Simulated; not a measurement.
# C (Fd-3m):V_C-V_C, thermodynamic levels from a 128-atom cell, part 2 of 2

Charge states of V_C-V_C in C (Fd-3m), set against the band edges. Model: a cell of 128 host atoms with 2 C taken out.

Place-levels on PBEsol runs: charge-transition levels and formation energies with image-charge correction and potential alignment at the atomic sites; PAW set soft_1.

So far: Set-up; The runs of each charge state; Placing the levels, PBEsol.

### 3. Placing the levels, PBEsol (continued)

Levels between the charges placed, in eV above the valence top:

|  | gap (eV) | (+2/+1) | (+1/0) | (0/−1) | (−1/−2) |
| --- | --- | --- | --- | --- | --- |
| PBEsol | 4.02 | 0.00 | 0.68 | 1.83 | 2.98 |

Corrections by state:

| charge | moment (μB) | image terms and alignment (eV) | band filling (eV) | ε used | over the lowest of its charge, as the program ranks them, band filling apart (eV) |
| --- | --- | --- | --- | --- | --- |
| +2 | 0.0 | 0.581 | -0.273 | 5.87 | 0.000 |
| +1 | 1.0 | -0.035 | - | 5.87 | 0.000 |
| 0 | 2.0 | 0.000 | - | - | 0.000 |
| −1 | 1.0 | 0.711 | - | 5.87 | 0.000 |
| −2 | 0.0 | 2.123 | - | 5.87 | 0.000 |
| +2 | 2.0 | 0.459 | - | 5.87 | 0.960 |
| 0 | 0.0 | 0.000 | - | - | 0.138 |
| −2 | 2.0 | 2.114 | - | 5.87 | 0.117 |

The charged structures listed were also run neutral, and place-levels reads from each pair, by the potential or the spins, how wide the charge is by which they differ; that can be the carrier of either run.

| charge | rms radius (Å) | spread where it is widest against the cell (Å) | wide from (Å) | reading |
| --- | --- | --- | --- | --- |
| +2 | 2.7 | 1.64 | 1.42 | wide |
| +1 | 2.6 | 1.56 | 1.42 | wide |
| −1 | 2.5 | 1.55 | 1.42 | wide |
| −2 | 2.5 | 1.47 | 1.42 | wide |

The neutral runs of these pairs need not share the spin of the lowest neutral state, and very wide values only mean spread over the cell.

From the program's caveats on the states, each cut to its opening words:

- charge +2, +1 (1 μB), −1 (1 μB), −2 (2 μB): it parts from the run at its places by a charge that spreads by about 1.6 Å along one vector (1.4 Å or more is wide), by its potential at epsilon 5.87, taken [...]
- charge +2: a band-filling correction moves a carrier to the host's band edge, which changes its energy by -0.273 eV
- charge −1 (1 μB): its moments are held at its close (magnetization.spin_locking), by a field of 0.044 eV a Bohr magneton, and its energy and levels are of the state that this [...]
- charge −2: it parts from the run at its places by a charge that spreads by about 1.5 Å along one vector (1.4 Å or more is wide), by its potential at epsilon 5.87, taken [...]
- charge +2 (2 μB): it parts from the run at its places by a charge that spreads by about 2 Å along one vector (1.4 Å or more is wide), by its potential at epsilon 5.87, taken for [...]
- charge +2 (2 μB): its moments are held at its close (magnetization.spin_locking), by a field of 0.567 eV a Bohr magneton, and its energy and levels are of the state that this [...]

Chemical potentials of the elements' reference phases, run alike. Formation energy by charge state (elemental references; gap 4.02 eV):

| charge | at valence top (eV) | at conduction bottom (eV) | correction included (eV) |
| --- | --- | --- | --- |
| +2 | 8.67 | 16.71 | 0.31 |
| +1 | 8.67 | 12.69 | -0.03 |
| 0 | 9.35 | 9.35 | 0.00 |
| −1 | 11.18 | 7.16 | 0.71 |
| −2 | 14.16 | 6.12 | 2.12 |

(Fermi level (eV), lowest formation energy (eV)): (0.00, 8.67), (0.37, 9.03), (0.73, 9.35), (1.10, 9.35), (1.46, 9.35), (1.83, 9.35), (2.19, 8.98), (2.56, 8.62), (2.92, 8.25), (3.29, 7.58), (3.65, 6.85), (4.02, 6.12)

### 4. The same at the relaxations' own k-points

The relaxations' own energies give the levels at their sampling, for comparison.

Input file levels.relax_mesh.yaml:

```yaml
host:
  run: host.relax.run
states: [qm2.relax.run, qm2_M2.relax.run, qm1_M1.relax.run, q0.relax.run, q0_M2.relax.run, qp1_M1.relax.run, qp2.relax.run, qp2_M2.relax.run]
chemical_potentials:
  C:
    energy: -246.668769
    dataset: "<sha256 of the dataset>"
```

On the command line:

```console
$ dft place-levels levels.relax_mesh.yaml -- --threads 4 --pin off --max-ram 15073MiB
```

The log of the run:

```text
(+2/+1) 0.027 eV beneath the valence edge (-0.254 eV without the band-filling correction), in the valence band
(+1/0) 0.703 eV above the valence edge, 3.307 eV under the conduction edge
(0/-1) 1.840 eV above the valence edge, 2.171 eV under the conduction edge
(-1/-2) 2.929 eV above the valence edge, 1.082 eV under the conduction edge
formation energy of charge +2: +7.859 eV with the Fermi level at the valence edge
formation energy of charge +1: +7.831 eV with the Fermi level at the valence edge
formation energy of charge 0: +8.534 eV with the Fermi level at the valence edge
formation energy of charge -1: +10.374 eV with the Fermi level at the valence edge
formation energy of charge -2: +13.303 eV with the Fermi level at the valence edge
  edges by pbesol, gap 4.011 eV; the host is sampled to repeats of 10.05 Å
[... the lines on each state left out ...]
```

Elapsed: 0.35 s, on 4 threads of Arm Neoverse V2, shared host.

Levels between neighbouring charges, in eV above the valence top:

|  | gap (eV) | (+2/+1) | (+1/0) | (0/−1) | (−1/−2) |
| --- | --- | --- | --- | --- | --- |
| one point at (¼, ¼, ¼) | 4.01 | -0.03 | 0.70 | 1.84 | 2.93 |
| a 2×2×2 shifted mesh | 4.02 | 0.00 | 0.68 | 1.83 | 2.98 |

Going from one point at (¼, ¼, ¼) to a 2×2×2 shifted mesh moves the levels that carry no band-filling term by up to 0.05 eV and formation energies against the elements by up to 0.86 eV; band-filling terms, which differ between samplings, are in these energies.

### 5. Summary of results

| Property | Result |
| --- | --- |
| gap of the host | 4.02 eV (PBEsol) |
| level (plus 2/plus 1) | 0.00 eV above the valence top (-0.27 eV above the valence top without the band-filling term) |
| level (plus 1/0) | 0.68 eV above the valence top |
| level (0/minus 1) | 1.83 eV above the valence top |
| level (minus 1/minus 2) | 2.98 eV above the valence top |
| lowest of the charges placed, just above the valence top (0.02 eV) | +1 |
| lowest of the charges placed, just below the conduction bottom (0.02 eV) | −2 |
| lowest formation energy at mid-gap of the charges run, elemental references | 9.17 eV |

In words: Of the charges placed (−2, −1, 0, +1 and +2), the lowest changes at 0.68 eV (+1/0), 1.83 eV (0/−1) and 2.98 eV (−1/−2) above the valence top, in a gap of 4.02 eV. (−1/−2) lies nearer to a band edge than the share of the finite-size correction in it (1.41 eV), and that correction holds for a localised charge alone. Charges below −2 were not placed, so these runs say nothing of levels that involve them. States placed: +2 at 0 μB and 2 μB; +1 at 1 μB; 0 at 2 μB and 0 μB; −1 at 1 μB; −2 at 0 μB and 2 μB. Other spin states or structures, where not listed, weren't placed. The program finds carriers beyond a band edge of the host and adds a band-filling term at charge +2 (-0.27 eV); steps to such a charge show no bound level, and a defect level inside a band would be read the same way. Corrections reach 2.1 eV, so the cell is small for these charges and their levels are rough. Going from one point at (¼, ¼, ¼) to a 2×2×2 shifted mesh moves the levels that carry no band-filling term by up to 0.05 eV and formation energies against the elements by up to 0.86 eV; band-filling terms, which differ between samplings, are in these energies. Keep in mind: PBEsol makes the gap too small and tends to spread out bound carriers; force components of up to 0.60 eV/Å remain in a run at the final settings.

Comparison with the measured values:

```
                             quantity  measured           PBEsol
band gap (least gap of the host) (eV)      5.47  4.02 (-1.45 eV)
```

Measured values from pmc:11600692 (2024).

How well it matches: The band gap is off by -1.45 eV: a clear miss. Local and semilocal functionals usually give gaps below the measured ones. Zero-point and thermal motion shift the measured gap.

[Logs are printed without paths, hosts, clocks, repeated set-up lines and the standing remarks that a program may print on its own settings, such as how far it seeks lower states.]

[Hosts, paths, dates, database ids (printed as entryN), source tags and the programs' standing remarks are cut or masked in the printed files.]

[Where a table of states has a column of steps, it counts the stored structures, which are thinned; the runs took as many ionic steps or more.]

[A defect's name tells the site on which it was built; relaxed atoms can leave that site.]

[For some hosts the program warned that the k-mesh of the response run may be too coarse for force constants and the static dielectric constant; such warnings are not shown here.]
